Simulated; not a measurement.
# Knight shift and Korringa relaxation time of ²⁷Al in θ-Al₂Cu from a computed spin response

When an aluminium–copper alloy is overaged, the tetragonal θ phase, Al₂Cu, forms in it. Nuclear magnetic resonance of ²⁷Al can look for this phase if two things are known: how far the metal shifts the line, and how long the nuclei need to recover between pulses. Both follow from the way the conduction electrons answer a magnetic field. The working below is kept as it was first done, including an error that gave a wrong value; it is found and put right further on.

## From spin density to a field at the nucleus

Consider a small sphere around the nucleus with uniform spin magnetisation $m$. Its surface current can be cut into rings at polar angle $\theta$, and their fields add at the centre to

$$B_c=\frac{\mu_0 m}{2}\int_0^{\pi}\sin^3\theta\,d\theta=\frac{2}{3}\mu_0 m .$$

The radius has dropped out, so a uniformly magnetised shell between two radii gives nothing at the centre. For a spherical distribution only the density at the nucleus counts. With one Bohr magneton per unpaired electron, $m=\mu_B\rho_s(0)$ and

$$B_c=\frac{2}{3}\mu_0\mu_B\,\rho_s(0).$$

The non-spherical part of the spin density gives a dipolar field that depends on the crystal's orientation and averages to zero over all directions. It is left out here.

An applied field $B$ induces a moment $M$ per cell of $n$ atoms. In the linear range the contact field is proportional to it:

$$K=\frac{B_c}{B}=A_{hf}\,\frac{M}{nB},\qquad A_{hf}=\frac{B_c}{M/n}.$$

The core $s$ shells also respond, through exchange with the polarised valence electrons, and their contribution is included in $B_{tot}$.

| quantity | symbol | value | unit | origin |
| --- | --- | --- | --- | --- |
| applied field | $B_1$ | 200 | T | set in the calculation |
| induced spin moment per cell | $M$ | 0.03228 | μB | computed [1] |
| contact field at Al from the valence electrons | $B_{val}$ | 0.2861 | T | computed [1] |
| the same with the response of the core shells | $B_{tot}$ | 0.2911 | T | computed [1] |
| atoms in the cell | $n$ | 6 | – | from the cell |
| g factor of ²⁷Al | $g_N$ | 1.4566 | – | tabulated nuclear g factor |
| temperature | $T$ | 150 | K | chosen condition |
| second field | $B_2$ | 400 | T | set in the calculation |

[1] Computed: unnamed code, PBE, k mesh 9×9×9, collinear, uniform Zeeman field on the spins, smearing 0.1 eV, positions as given in the measured cell.

Constants: $N_A$ = 6.0221×10²³ 1/mol; $\mu_B$ = 9.2740×10⁻²⁴ J/T; $\mu_0$ = 1.2566×10⁻⁶ N/A²; $\hbar$ = 1.0546×10⁻³⁴ J s; $k_B$ = 1.3806×10⁻²³ J/K; $g_e$ = 2.0023; $\mu_N$ = 5.0508×10⁻²⁷ J/T; $h$ = 6.6261×10⁻³⁴ J s.

The applied fields are far above those of a laboratory magnet. They are a numerical device that makes the small response large enough to resolve.

## Susceptibility, coupling and shift

The moment per tesla is $0.03228/200=1.614\times10^{-4}\ \mu_B/\mathrm{T}$ per cell, or $1.497\times10^{-27}\ \mathrm{J/T^2}$. Per mole of atoms, with $1\ \mathrm{J/T^2}=0.1\ \mathrm{emu}$,

$$\chi_s=\frac{N_A\mu_B}{n}\frac{M}{B_1}=\frac{1.497\times10^{-27}\times6.0221\times10^{23}}{6}\times0.1=15.0\times10^{-6}\ \mathrm{emu/mol}.$$

The hyperfine field per induced Bohr magneton per atom is

$$A_{hf}=\frac{0.2911\ \mathrm{T}}{0.03228\,\mu_B/6}=54.1\ \mathrm{T}/\mu_B .$$

The moment in the denominator is an average over Al and Cu atoms, so this is not the field per magneton residing on aluminium alone.

The valence field corresponds to a spin density at the nucleus of

$$\rho_s(0)=\frac{0.2861}{\frac23\times1.2566\times10^{-6}\times9.2740\times10^{-24}\times10^{30}}=0.0368\ \mathrm{Å^{-3}},$$

where $10^{30}$ converts from m⁻³ to Å⁻³.

The total shift and its valence part are

$$K=\frac{0.2911}{200}=1456\ \mathrm{ppm},\qquad K_{val}=\frac{0.2861}{200}=1431\ \mathrm{ppm}.$$

The core adds 25 ppm. Core polarisation by $p$ and $d$ electrons usually opposes the valence field; here the net core response has the same sign.

## A first value for the Korringa constant

For non-interacting $s$ electrons, Korringa's relation makes $T_1TK^2$ a constant $\mathcal S$, fixed by Planck's constant, Boltzmann's constant and the ratio of the gyromagnetic ratios. That ratio is

$$\frac{\gamma_e}{\gamma_n}=\frac{g_e\mu_B}{g_N\mu_N}=\frac{1.857\times10^{-23}}{7.357\times10^{-27}}=2524 .$$

The constant is then

$$\mathcal S=\frac{h}{4\pi k_B}\left(\frac{\gamma_e}{\gamma_n}\right)^2=\frac{6.6261\times10^{-34}}{4\pi\times1.3806\times10^{-23}}\times2524^2=2.43\times10^{-5}\ \mathrm{s\,K}.$$

## Checking it against the density of states

Before this constant is used, it can be tested by working out the shift and the relaxation rate from the same electrons. Let $D$ be the density of states per spin at the Fermi level and $u$ the average of $|\psi(0)|^2$ over the states there.

**The shift.** The field separates the two spin directions by $\gamma_e\hbar B$, which leaves $D\gamma_e\hbar B$ unpaired electrons, each with moment $\gamma_e\hbar/2$. Hence

$$K=\frac23\mu_0\,\frac{\gamma_e\hbar}{2}\,uD\gamma_e\hbar=\frac13\mu_0\gamma_e^2\hbar^2uD .$$

**The relaxation.** The same contact coupling is $\frac23\mu_0\gamma_e\gamma_n\hbar^2\,\mathbf I\cdot\mathbf S\,\delta(\mathbf r)$. Its part $\frac12(I_+S_-+I_-S_+)$ flips a nuclear and an electron spin together. The Zeeman energies are neglected beside $k_BT$. The golden rule, summed over full initial and empty final states, gives

$$W=\frac{2\pi}{\hbar}\left(\frac13\mu_0\gamma_e\gamma_n\hbar^2u\right)^2D^2\int f(1-f)\,dE .$$

Because $f(1-f)=-k_BT\,df/dE$, the integral equals $k_BT$: only electrons within about $k_BT$ of the Fermi level can scatter.

For nuclear spin $I$, the rate from level $m$ to $m\pm1$ is $W[I(I+1)-m(m\pm1)]$. The upward rate minus the downward rate is $-2Wm$, so the mean of $m$ decays at the rate $2W$ for any $I$, including the spin 5/2 of ²⁷Al. The small difference between upward and downward rates at finite temperature only sets the equilibrium value. Therefore

$$\frac1{T_1}=2W=\frac{4\pi k_BT}{\hbar}\left(\frac13\mu_0\gamma_e\gamma_n\hbar^2uD\right)^2 .$$

Dividing by $K^2$ removes $u$ and $D$:

$$T_1TK^2=\frac{\hbar}{4\pi k_B}\left(\frac{\gamma_e}{\gamma_n}\right)^2 .$$

This disagrees with the first attempt, which had $h$ where the derivation gives $\hbar$. The $4\pi$ already contains the $2\pi$ of the golden rule, multiplied by two for the two directions of flip, and the Planck constant beside it is the reduced one. The corrected value is

$$\mathcal S=\frac{1.0546\times10^{-34}}{4\pi\times1.3806\times10^{-23}}\times2524^2=6.079\times10^{-13}\times2524^2=3.87\times10^{-6}\ \mathrm{s\,K}.$$

The first value was larger by a factor of 6.28, which is $2\pi$, and would have lengthened $T_1$ by the same factor.

## The relaxation time and a test of linearity

Korringa's relation was derived for direct contact with the conduction electrons, so the valence part of the shift is used. At 150 K,

$$T_1=\frac{\mathcal S}{K_{val}^2T}=\frac{3.87\times10^{-6}}{(1431\times10^{-6})^2\times150}=0.0126\ \mathrm{s}.$$

If the response is linear, the contact field at 400 T should be

$$B_{tot}(B_2)=KB_2=1456\times10^{-6}\times400=0.5824\ \mathrm{T}.$$

| step | symbol | value | unit |
| --- | --- | --- | --- |
| spin susceptibility per mole of atoms | $\chi_s$ | 15.0 | 10⁻⁶ emu/mol |
| hyperfine field per induced Bohr magneton per atom | $A_{hf}$ | 54.1 | T/μB |
| valence spin density at the nucleus | $\rho_s(0)$ | 0.0368 | 1/Å³ |
| contact Knight shift | $K$ | 1456 | ppm |
| valence part | $K_{val}$ | 1431 | ppm |
| Korringa constant | $\mathcal S$ | 3.87×10⁻⁶ | s K |
| relaxation time from the valence part | $T_1$ | 0.0126 | s |
| contact field at the second field by linear response | $B_{tot}(B_2)$ | 0.5824 | T |

| quantity | estimate | reference | unit | estimate less reference |
| --- | --- | --- | --- | --- |
| contact field at the second field | 0.5824 | 0.5817 (a) | T | +7.0×10⁻⁴ (+0.1 %) |

(a) Full calculation: unnamed code, PBE, k mesh 9×9×9, smearing 0.1 eV, self-consistent run at 400 T.

The reference is a self-consistent run at the higher field, with the same functional and settings. The linear estimate lies 0.1 % above it. A small part of even this difference comes from rounding the shift to a whole ppm. The response is linear enough for the shift to be carried down to laboratory fields.

The agreement says little about the accuracy of the shift itself. The field shifts each spin direction by only about 0.01 eV in the first run and 0.02 eV in the second, well inside the smearing of 0.1 eV, so any narrow structure in the density of states is averaged out in both runs alike. Contact densities are sensitive to this smearing and to the sampling of the zone. Since $T_1\propto K^{-2}$, an error of 10 % in the shift would change the relaxation time by about 20 %.

## What this means for the experiment

The contact shift moves the ²⁷Al line of θ-Al₂Cu up in frequency by about 0.15 %. A measured shift also contains an orbital part and depends on the reference compound. At 150 K the Korringa estimate of the recovery time is about 13 ms, so a pause of roughly 0.1 s between pulses leaves a comfortable margin.

The main weakness of the relaxation time is the assumption of independent electrons. Exchange enhances the uniform susceptibility, and with it $K$, more than it enhances the average over all wave vectors that governs relaxation. Putting the enhanced shift into Korringa's relation therefore makes $T_1$ too short for a simple metal. Antiferromagnetic fluctuations would act the other way.

The next better calculation would take the spin susceptibility at all wave vectors and sum its low-frequency part at the aluminium nucleus. It would leave the Knight shift as it is and should lengthen $T_1$.

Measured cost of this study's runs, whether or not they are used above (PBE, spin-polarised, Al2Cu, 6 atoms, k-mesh 9×9×9, cutoff 420 eV), all on 4 threads of Arm Neoverse V1, shared host:

| run | wall time |
| --- | --- |
| SCF, fields at the nuclei and DOS | 12 s |
| SCF and fields at the nuclei | 10 s |

[Starting structures of one or more of these runs were taken from the Crystallography Open Database.]
